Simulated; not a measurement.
# Molecular dynamics of glassy 77ZrO2-23SiO2 (mol %) (90 atoms)

Aim: follow glassy 77ZrO2-23SiO2 (mol %) (90 atoms) for a short time with forces from DFT, then look at structure and electrons in the last frame.

Method: Kohn-Sham DFT, PBE, PAW (set soft_2), plane waves.

**1. Starting point**

The cell holds 90 atoms: 23 Zr, 7 Si and 60 O. Its edges and angles: a = 10.551 Å, b = 10.551 Å, c = 10.551 Å, α = 90.0°, β = 90.0°, γ = 90.0°. 90 atoms (23 Zr, 7 Si, 60 O) placed at random at 4.39 g/cm³, melted at 4000 K for 10 ps at fixed volume with the Morse and Coulomb pair potential with partial charges (Pedone, Malavasi, Menziani, Cormack and Segre, J. Phys. Chem. B 110, 11780 (2006)). Quenched from 1800 K to 300 K at 50 K/ps and fixed volume, held 10 ps at zero pressure, then minimised at fixed cell.

Limits known from the start: The quench rate of 50 K/ps is many orders above laboratory rates, so the cell is likely richer in defects and strain than a real sample. The starting topology of bonds comes from the classical model. The Brillouin zone is sampled at Γ only, in a cell whose shortest periodic width is 11 Å.

**2. Dynamics at 300 K**

Without a thermostat the total energy must stay constant, which tests forces and time step. The time step is 1.0 fs.

The input, input.yaml:

```yaml
crystal:
  lattice:
    - [10.55091, 0.0, 0.0]
    - [0.0, 10.55091, 0.0]
    - [0.0, 0.0, 10.55091]
  atoms:
    - { symbol: Zr, position: [0.13118, 0.66354, 0.18394] }
    - { symbol: Zr, position: [0.97556, 0.19603, 0.31899] }
    - { symbol: Zr, position: [0.23315, 0.5175, 0.50047] }
    - { symbol: Zr, position: [0.42636, 0.65947, 0.276] }
    - { symbol: Zr, position: [0.08428, 0.99393, 0.11319] }
    - { symbol: Zr, position: [0.62882, 0.6012, 0.51697] }
    - { symbol: Zr, position: [0.38522, 0.61207, 0.75024] }
    - { symbol: Zr, position: [0.94314, 0.35496, 0.62231] }
    - { symbol: Zr, position: [0.92016, 0.70524, 0.61835] }
    - { symbol: Zr, position: [0.926, 0.75113, 0.96933] }
    - { symbol: Zr, position: [0.65593, 0.82485, 0.7471] }
    - { symbol: Zr, position: [0.35701, 0.41466, 0.05486] }
    - { symbol: Zr, position: [0.38985, 0.84276, 0.99173] }
    - { symbol: Zr, position: [0.43137, 0.93201, 0.50764] }
    - { symbol: Zr, position: [0.78988, 0.04459, 0.54339] }
    - { symbol: Zr, position: [0.17408, 0.84174, 0.71388] }
    - { symbol: Zr, position: [0.80497, 0.60629, 0.27901] }
    - { symbol: Zr, position: [0.46668, 0.09961, 0.75035] }
    - { symbol: Zr, position: [0.05918, 0.38815, 0.04067] }
    - { symbol: Zr, position: [0.6045, 0.61162, 0.99124] }
    - { symbol: Zr, position: [0.97094, 0.14815, 0.84169] }
    - { symbol: Zr, position: [0.7715, 0.34798, 0.03784] }
    - { symbol: Zr, position: [0.64023, 0.86093, 0.24968] }
    - { symbol: Si, position: [0.41239, 0.23058, 0.44004] }
    - { symbol: Si, position: [0.22933, 0.3304, 0.77639] }
    - { symbol: Si, position: [0.09398, 0.91946, 0.42972] }
    - { symbol: Si, position: [0.63641, 0.39966, 0.74532] }
    - { symbol: Si, position: [0.68353, 0.31063, 0.35198] }
    - { symbol: Si, position: [0.31128, 0.11881, 0.19457] }
    - { symbol: Si, position: [0.80297, 0.04192, 0.06794] }
    - { symbol: O, position: [0.73876, 0.65347, 0.67999] }
    - { symbol: O, position: [0.97908, 0.03204, 0.44125] }
    - { symbol: O, position: [0.02999, 0.31726, 0.45569] }
    - { symbol: O, position: [0.79624, 0.16072, 0.97371] }
    - { symbol: O, position: [0.62057, 0.0061, 0.66508] }
    - { symbol: O, position: [0.87539, 0.16867, 0.6714] }
    - { symbol: O, position: [0.31317, 0.7056, 0.11774] }
    - { symbol: O, position: [0.51457, 0.72892, 0.84821] }
    - { symbol: O, position: [0.44265, 0.56166, 0.4502] }
    - { symbol: O, position: [0.92854, 0.3252, 0.17066] }
    - { symbol: O, position: [0.42788, 0.1317, 0.55398] }
    - { symbol: O, position: [0.29156, 0.99063, 0.10456] }
    - { symbol: O, position: [0.62149, 0.67608, 0.32236] }
    - { symbol: O, position: [0.39133, 0.12926, 0.32005] }
    - { symbol: O, position: [0.00943, 0.73978, 0.78962] }
    - { symbol: O, position: [0.00737, 0.5804, 0.03264] }
    - { symbol: O, position: [0.26347, 0.68493, 0.61621] }
    - { symbol: O, position: [0.81514, 0.77798, 0.17562] }
    - { symbol: O, position: [0.02302, 0.53448, 0.59908] }
    - { symbol: O, position: [0.53816, 0.77453, 0.58544] }
    - { symbol: O, position: [0.43722, 0.51481, 0.91339] }
    - { symbol: O, position: [0.09073, 0.2836, 0.73446] }
    - { symbol: O, position: [0.67141, 0.44259, 0.89248] }
    - { symbol: O, position: [0.90115, 0.95502, 0.98186] }
    - { symbol: O, position: [0.2114, 0.39259, 0.91823] }
    - { symbol: O, position: [0.82601, 0.8837, 0.65481] }
    - { symbol: O, position: [0.49804, 0.97964, 0.90125] }
    - { symbol: O, position: [0.54245, 0.76777, 0.1017] }
    - { symbol: O, position: [0.30772, 0.33586, 0.44725] }
    - { symbol: O, position: [0.72382, 0.45595, 0.38824] }
    - { symbol: O, position: [0.32213, 0.21969, 0.79532] }
    - { symbol: O, position: [0.75774, 0.40044, 0.6546] }
    - { symbol: O, position: [0.99237, 0.58482, 0.29113] }
    - { symbol: O, position: [0.07451, 0.17044, 0.00795] }
    - { symbol: O, position: [0.35166, 0.23367, 0.11079] }
    - { symbol: O, position: [0.0888, 0.81129, 0.05467] }
    - { symbol: O, position: [0.15521, 0.13208, 0.24322] }
    - { symbol: O, position: [0.19943, 0.46606, 0.15404] }
    - { symbol: O, position: [0.6706, 0.96527, 0.41081] }
    - { symbol: O, position: [0.48991, 0.51646, 0.15147] }
    - { symbol: O, position: [0.24082, 0.64091, 0.34661] }
    - { symbol: O, position: [0.08874, 0.87419, 0.28535] }
    - { symbol: O, position: [0.27611, 0.44787, 0.68943] }
    - { symbol: O, position: [0.79138, 0.21185, 0.41117] }
    - { symbol: O, position: [0.67819, 0.00328, 0.12679] }
    - { symbol: O, position: [0.74279, 0.74218, 0.91368] }
    - { symbol: O, position: [0.90795, 0.06635, 0.18287] }
    - { symbol: O, position: [0.75028, 0.53354, 0.10488] }
    - { symbol: O, position: [0.57748, 0.26374, 0.75971] }
    - { symbol: O, position: [0.67834, 0.29281, 0.20222] }
    - { symbol: O, position: [0.05824, 0.82533, 0.54467] }
    - { symbol: O, position: [0.8124, 0.68764, 0.45755] }
    - { symbol: O, position: [0.55204, 0.2867, 0.41738] }
    - { symbol: O, position: [0.45192, 0.85096, 0.3294] }
    - { symbol: O, position: [0.27717, 0.75054, 0.85622] }
    - { symbol: O, position: [0.92301, 0.34898, 0.90403] }
    - { symbol: O, position: [0.23523, 0.95482, 0.46537] }
    - { symbol: O, position: [0.54107, 0.50295, 0.67781] }
    - { symbol: O, position: [0.35177, 0.9384, 0.69198] }
    - { symbol: O, position: [0.08929, 0.00159, 0.78938] }
kpoints:
  mp_grid: { grid: [1, 1, 1] }
hamiltonian:
  xc: pbe
scf:
  occupations: { method: fixed }
output:
  forces: true
md:
  timestep: 1.0
  n_steps: 189
  ensemble: nve
  temperature: 300
  initial_velocities: maxwell_boltzmann
  seed: 3747
```

Started as:

```sh
$ dft run input.yaml --threads 4 --pin off --max-ram 8192MiB --backend cpu --events-out ev --progress --plain --runs-dir out
```

Numbers of over 12 decimals in the logs are rounded to 6 here.

What it wrote:

```text
Warning: md: disabling space-group detection — thermal motion breaks the input geometry's symmetry, so no spatial operation reduces the k-mesh or symmetrises the density; time reversal is kept, so that k and −k are solved as one point where they differ and the mesh holds both, and exact exchange and, on two spinor components, a DFT+U term hold to it where the run has them: [...]
Engine: dft, aarch64-unknown-linux-gnu
Pseudopotentials: kind: paw
Pseudopotential: Zr, paw, valence charge 12, recommended cutoff 420 eV (normal), Zr.paw
Pseudopotential: Si, paw, valence charge 4, recommended cutoff 420 eV (normal), Si.paw
Pseudopotential: O, paw, valence charge 6, recommended cutoff 420 eV (normal), O.paw
[... 5 lines on functional and potentials left out ...]
Crystal: 90 atoms, lattice volume = 1174.545 Å³
Basis set: ecut = 420 eV, 22983 PW (Γ), exchange–correlation on 144×144×144 points (8 copies of the dense FFT grid, shifted against one another)
Bands: 422, of which v1, the nominal top of the filled ones, is band 332 counted from 1 (331 counted from 0)
Symmetry: 1 space group operations
k-points: 1
[... 7 lines on functional and potentials left out ...]
Initial density: superposition of atomic densities (neutral atoms: chi_scale 0, normalization atom), corrected by the library's trained network
Initial wavefunctions: pseudopotential atomic-orbital guess
Functional: x = pbe(κ = 0.804, μ = 0.219515), c = pbe(β = 0.066725)
SCF iter   1: F=—  HF=-134854.405115 eV  |F-HF|=—  |Δ(HF+E_count)|=         —  Δρ=4.03e-3  dr2=1.68e-1  ethr=1.77e-3  ⟨swp⟩=5.0  Hψ=1286  notcnv=0  defer=87
preconditioner: auto → Resta (q_TF=auto, 2.481 Å⁻¹)  ε∞=3.9  [insulator: Δε(μ)=3.215 eV  Ē_g=15.924 eV  n_scr=304 (ndim 8)  ℏωp=26.9 eV  f_vac=0.086  ε∞_Penn≈3.9]
SCF iter   2: F=—  HF=-134854.379017 eV  |F-HF|=—  |Δ(HF+E_count)|=   2.61e-2  Δρ=2.15e-3  dr2=3.23e-2  ethr=2.53e-5  ⟨swp⟩=2.0  Hψ=777  notcnv=0  defer=88
SCF iter   3: F=—  HF=-134854.379912 eV  |F-HF|=—  |Δ(HF+E_count)|=   8.95e-4  Δρ=9.85e-4  dr2=9.63e-3  ethr=4.86e-6  ⟨swp⟩=2.0  Hψ=534  notcnv=0  defer=88
SCF iter   4: F=—  HF=-134854.381275 eV  |F-HF|=—  |Δ(HF+E_count)|=   1.36e-3  Δρ=2.85e-4  dr2=9.96e-4  ethr=1.45e-6  ⟨swp⟩=2.0  Hψ=534  notcnv=0  defer=88
SCF iter   5: F=—  HF=-134854.381399 eV  |F-HF|=—  |Δ(HF+E_count)|=   1.24e-4  Δρ=1.52e-4  dr2=2.59e-4  ethr=1.50e-7  ⟨swp⟩=2.0  Hψ=577  notcnv=0  defer=86
SCF iter   6: F=—  HF=-134854.381458 eV  |F-HF|=—  |Δ(HF+E_count)|=   5.92e-5  Δρ=5.19e-5  dr2=3.47e-5  ethr=3.90e-8  ⟨swp⟩=2.0  Hψ=532  notcnv=0  defer=83
SCF iter   7: F=—  HF=-134854.383783 eV  |F-HF|=—  |Δ(HF+E_count)|=   2.32e-3  Δρ=3.41e-5  dr2=1.28e-5  ethr=5.23e-9  ⟨swp⟩=2.0  Hψ=747  notcnv=0  defer=83
SCF iter   8: F=—  HF=-134854.383785 eV  |F-HF|=—  |Δ(HF+E_count)|=   2.03e-6  Δρ=1.02e-5  dr2=1.28e-6  ethr=1.93e-9  ⟨swp⟩=2.0  Hψ=577  notcnv=0  defer=83
SCF iter   9: F=—  HF=-134854.383786 eV  |F-HF|=—  |Δ(HF+E_count)|=   1.55e-6  Δρ=5.72e-6  dr2=3.85e-7  ethr=1.92e-10  ⟨swp⟩=2.0  Hψ=581  notcnv=0  defer=83
SCF iter  10: F=-134854.383786 eV  HF=-134854.383786 eV  |F-HF|=7.01e-9  |Δ(HF+E_count)|=   1.31e-7  Δρ=2.36e-6  dr2=6.50e-8  ethr=1.36e-11  ⟨swp⟩=3.0  Hψ=1340  notcnv=0
SCF 1 converged in 10 iterations: F = -134854.383786 eV  dr2 = 6.50e-8
  greatest PAW one-centre occupation: 0.995 electrons in one spin orbital (limit 2), on the Zr atom at site 11 (counted from 0), in its partial waves of l = 0
md step     0: t =     0.00 fs  T =   300.0 K  F+E_penalty+E_count = -134854.38378648 eV  E_kin = 3.451242 eV  conserved = -134850.93254451 eV  (10 SCF iters)
[...]
md step     1: t =     1.00 fs  T =   297.9 K  F+E_penalty+E_count = -134854.35995407 eV  E_kin = 3.427500 eV  conserved = -134850.93245447 eV  (8 SCF iters)
[...]
md step     2: t =     2.00 fs  T =   296.3 K  F+E_penalty+E_count = -134854.34124818 eV  E_kin = 3.408770 eV  conserved = -134850.93247836 eV  (8 SCF iters)
md step     3: t =     3.00 fs  T =   295.1 K  F+E_penalty+E_count = -134854.32723358 eV  E_kin = 3.394633 eV  conserved = -134850.93260042 eV  (8 SCF iters)
md step     4: t =     4.00 fs  T =   294.1 K  F+E_penalty+E_count = -134854.31583703 eV  E_kin = 3.383046 eV  conserved = -134850.93279098 eV  (8 SCF iters)
md step     5: t =     5.00 fs  T =   293.0 K  F+E_penalty+E_count = -134854.30382709 eV  E_kin = 3.370812 eV  conserved = -134850.93301492 eV  (4 SCF iters)
md step     6: t =     6.00 fs  T =   291.6 K  F+E_penalty+E_count = -134854.28739672 eV  E_kin = 3.354162 eV  conserved = -134850.93323462 eV  (3 SCF iters)
md step     7: t =     7.00 fs  T =   289.4 K  F+E_penalty+E_count = -134854.26281899 eV  E_kin = 3.329414 eV  conserved = -134850.93340506 eV  (3 SCF iters)
md step     8: t =     8.00 fs  T =   286.3 K  F+E_penalty+E_count = -134854.22716400 eV  E_kin = 3.293685 eV  conserved = -134850.93347943 eV  (4 SCF iters)
md step     9: t =     9.00 fs  T =   282.1 K  F+E_penalty+E_count = -134854.17900136 eV  E_kin = 3.245577 eV  conserved = -134850.93342455 eV  (3 SCF iters)
md step    10: t =    10.00 fs  T =   276.9 K  F+E_penalty+E_count = -134854.11893156 eV  E_kin = 3.185705 eV  conserved = -134850.93322692 eV  (8 SCF iters)
md step    11: t =    11.00 fs  T =   270.9 K  F+E_penalty+E_count = -134854.04977992 eV  E_kin = 3.116879 eV  conserved = -134850.93290064 eV  (4 SCF iters)
md step    12: t =    12.00 fs  T =   264.6 K  F+E_penalty+E_count = -134853.97636476 eV  E_kin = 3.043877 eV  conserved = -134850.93248740 eV  (4 SCF iters)
md step    13: t =    13.00 fs  T =   258.4 K  F+E_penalty+E_count = -134853.90487717 eV  E_kin = 2.972833 eV  conserved = -134850.93204440 eV  (3 SCF iters)
md step    14: t =    14.00 fs  T =   253.0 K  F+E_penalty+E_count = -134853.84201081 eV  E_kin = 2.910380 eV  conserved = -134850.93163122 eV  (3 SCF iters)
md step    15: t =    15.00 fs  T =   248.8 K  F+E_penalty+E_count = -134853.79402686 eV  E_kin = 2.862727 eV  conserved = -134850.93129953 eV  (4 SCF iters)
md step    16: t =    16.00 fs  T =   246.4 K  F+E_penalty+E_count = -134853.76591233 eV  E_kin = 2.834822 eV  conserved = -134850.93109061 eV  (3 SCF iters)
md step    17: t =    17.00 fs  T =   246.0 K  F+E_penalty+E_count = -134853.76074921 eV  E_kin = 2.829722 eV  conserved = -134850.93102764 eV  (4 SCF iters)
md step    18: t =    18.00 fs  T =   247.6 K  F+E_penalty+E_count = -134853.77934839 eV  E_kin = 2.848233 eV  conserved = -134850.93111569 eV  (3 SCF iters)
md step    19: t =    19.00 fs  T =   251.1 K  F+E_penalty+E_count = -134853.82015841 eV  E_kin = 2.888812 eV  conserved = -134850.93134613 eV  (3 SCF iters)
md step    20: t =    20.00 fs  T =   256.2 K  F+E_penalty+E_count = -134853.87942924 eV  E_kin = 2.947736 eV  conserved = -134850.93169330 eV  (8 SCF iters)
md step    21: t =    21.00 fs  T =   262.5 K  F+E_penalty+E_count = -134853.95160140 eV  E_kin = 3.019480 eV  conserved = -134850.93212101 eV  (4 SCF iters)
md step    22: t =    22.00 fs  T =   269.2 K  F+E_penalty+E_count = -134854.02987858 eV  E_kin = 3.097292 eV  conserved = -134850.93258617 eV  (4 SCF iters)
md step    23: t =    23.00 fs  T =   275.9 K  F+E_penalty+E_count = -134854.10693573 eV  E_kin = 3.173896 eV  conserved = -134850.93303968 eV  (3 SCF iters)
[...]
md step   182: t =   182.00 fs  T =   307.8 K  F+E_penalty+E_count = -134854.47391913 eV  E_kin = 3.540786 eV  conserved = -134850.93313265 eV  (4 SCF iters)
md step   183: t =   183.00 fs  T =   305.3 K  F+E_penalty+E_count = -134854.44480823 eV  E_kin = 3.511951 eV  conserved = -134850.93285742 eV  (4 SCF iters)
md step   184: t =   184.00 fs  T =   302.6 K  F+E_penalty+E_count = -134854.41399915 eV  E_kin = 3.481410 eV  conserved = -134850.93258874 eV  (3 SCF iters)
md step   185: t =   185.00 fs  T =   300.2 K  F+E_penalty+E_count = -134854.38568900 eV  E_kin = 3.453318 eV  conserved = -134850.93237100 eV  (4 SCF iters)
md step   186: t =   186.00 fs  T =   298.2 K  F+E_penalty+E_count = -134854.36326996 eV  E_kin = 3.431035 eV  conserved = -134850.93223447 eV  (3 SCF iters)
md step   187: t =   187.00 fs  T =   297.0 K  F+E_penalty+E_count = -134854.34886407 eV  E_kin = 3.416674 eV  conserved = -134850.93218964 eV  (3 SCF iters)
md step   188: t =   188.00 fs  T =   296.5 K  F+E_penalty+E_count = -134854.34319509 eV  E_kin = 3.410973 eV  conserved = -134850.93222180 eV  (3 SCF iters)
[...]
md step   189: t =   189.00 fs  T =   296.7 K  F+E_penalty+E_count = -134854.34579246 eV  E_kin = 3.413492 eV  conserved = -134850.93230041 eV  (8 SCF iters)
SCF converged after 8 iterations
Free energy (F): -134854.345792 eV
Harris-Foulkes:  -134854.345792 eV  (|F-HF|=7.33e-9)
Internal energy: -134854.345792 eV  (E = F + TS)
E sigma→0 (E₀):  -134854.345792 eV
Fermi energy:    7.528659 eV
--- Per-component energies (eV) ---
  E_band       = -3722.314953
  E_kinetic    = 18595.985879
  E_local      = -44579.867397  (includes V_loc(G=0)·N_el)
  E_nonlocal   = 4793.213792
  E_hartree    = 15944.711592
  E_xc         = -8586.620972
  E_vxc        = -10437.646830  (∫ρ·V_xc dr)
  E_paw        = -81000.694964  (= ΣΔE_a)
  E_vpaw       = -3983.574397  (= ΣTr[D̂ρ^β])
  E_aug_tail   = 0.149384  (compensation charges beyond the density's cutoff)
  E_ewald      = -40021.223106
  E_smearing   = -0.000000  (= −TS)
  E_closure    = 0.000000  (closes the sum)
  Σ components = -134854.345792   (vs F -134854.345792, Δ=0.00e0)
--- Forces (eV/Å), atoms counted from 1 ---
  atom   1  Zr     0.39215845     0.36353661    -0.29414323
  atom   2  Zr    -0.15795938    -0.71927388    -1.00874999
  atom   3  Zr    -0.22884498     0.09351596     0.84127398
  atom   4  Zr     0.11873861    -0.06662309     0.41190537
  atom   5  Zr     0.30502495    -0.12190218     0.43403083
  atom   6  Zr     0.21793110     0.47905934    -0.70059197
  atom   7  Zr     0.34486198    -0.28705501     0.51240962
  atom   8  Zr    -1.32311017     1.04407527     2.36674519
  atom   9  Zr     0.80271959    -0.92326446     0.48879097
  atom  10  Zr    -1.33450011    -1.28000254    -0.11852680
  atom  11  Zr     0.09379158    -0.62441130     0.73961728
  atom  12  Zr     0.78598167     0.62077207    -0.81983995
  atom  13  Zr    -0.56729308    -0.01826953     0.03850513
  atom  14  Zr    -0.69448543    -0.90837787    -0.36922761
[...]
atom  89  O      0.52340423     0.49346213    -1.14002805
  atom  90  O      0.03430350     0.08202749     0.14774420
  max |Σ_I F_I| component: 6.98e-5 eV/Å
--- MD trajectory: 189 steps, t = 0.0 → 189.0 fs ---
  final state: T = 296.7 K   F+E_penalty+E_count = -134854.34579246 eV   E_kin = 3.413492 eV
  conserved energy: peak-to-peak 3.950e-3 eV (4.389e-5 eV/atom) over 189.0 fs
```

It took 25 min on 4 threads of Arm Neoverse V2, shared host; peak memory 1.6 GiB.

The program notes that it switched symmetry off.

Rows from the run:

```tsv
time (fs)	T (K)	potential (meV/atom)	conserved (meV/atom)
0.0	300	0.0	0.00
13.0	258	5.3	0.01
25.0	287	1.7	-0.01
38.0	280	2.6	0.00
50.0	285	1.9	0.00
63.0	289	1.4	-0.01
76.0	287	1.7	0.00
88.0	287	1.6	0.00
101.0	332	-4.2	-0.02
113.0	288	1.5	0.02
126.0	307	-0.8	0.01
139.0	328	-3.6	-0.02
151.0	329	-3.8	-0.01
164.0	267	4.2	0.02
176.0	305	-0.7	-0.01
189.0	297	0.4	0.00
```

Mean square displacement from the first frame to the last: Zr 0.071 Å², Si 0.050 Å², O 0.096 Å².

Table of mean square displacement by time lag:

```tsv
time lag (fs)	O (Å²)	Si (Å²)	Zr (Å²)
1.0	4.3e-5	3.1e-5	9.1e-6
4.0	6.7e-4	4.8e-4	1.5e-4
8.0	0.00258	0.00182	5.8e-4
12.0	0.00544	0.00370	0.00129
20.0	0.0126	0.00760	0.00348
24.0	0.0162	0.00908	0.00490
28.0	0.0197	0.0102	0.00651
32.0	0.0231	0.0111	0.00827
36.0	0.0263	0.0120	0.0102
40.0	0.0295	0.0130	0.0121
44.0	0.0326	0.0141	0.0142
51.0	0.0376	0.0160	0.0179
55.0	0.0402	0.0170	0.0201
59.0	0.0426	0.0178	0.0222
63.0	0.0447	0.0186	0.0244
67.0	0.0467	0.0194	0.0265
71.0	0.0487	0.0203	0.0286
75.0	0.0508	0.0213	0.0306
83.0	0.0550	0.0235	0.0345
87.0	0.0572	0.0245	0.0363
91.0	0.0595	0.0252	0.0381
95.0	0.0616	0.0256	0.0398
```

Over the second half of 189 fs the temperature averages 308 K with swings of 19 K r.m.s. The conserved energy stays within 0.044 meV/atom, peak to peak. From first frame to last O has the largest mean square displacement, 0.096 Å² at the end; the farthest move is 0.63 Å. The count of bonds goes from 171 in the first frame to 172 in the last, by one set of cutoffs: 3 pairs passed out of them and 4 came within. The run spans 0.19 ps, too short for its means to be equilibrium values.

[end of part 1 of 2]

[Logs are printed without paths, hosts, clocks, repeated set-up lines and the standing remarks that a program may print on its own settings, such as how far it seeks lower states.]

[Hosts, paths, dates, database ids (printed as entryN), source tags and the programs' standing remarks are cut or masked in the printed files.]
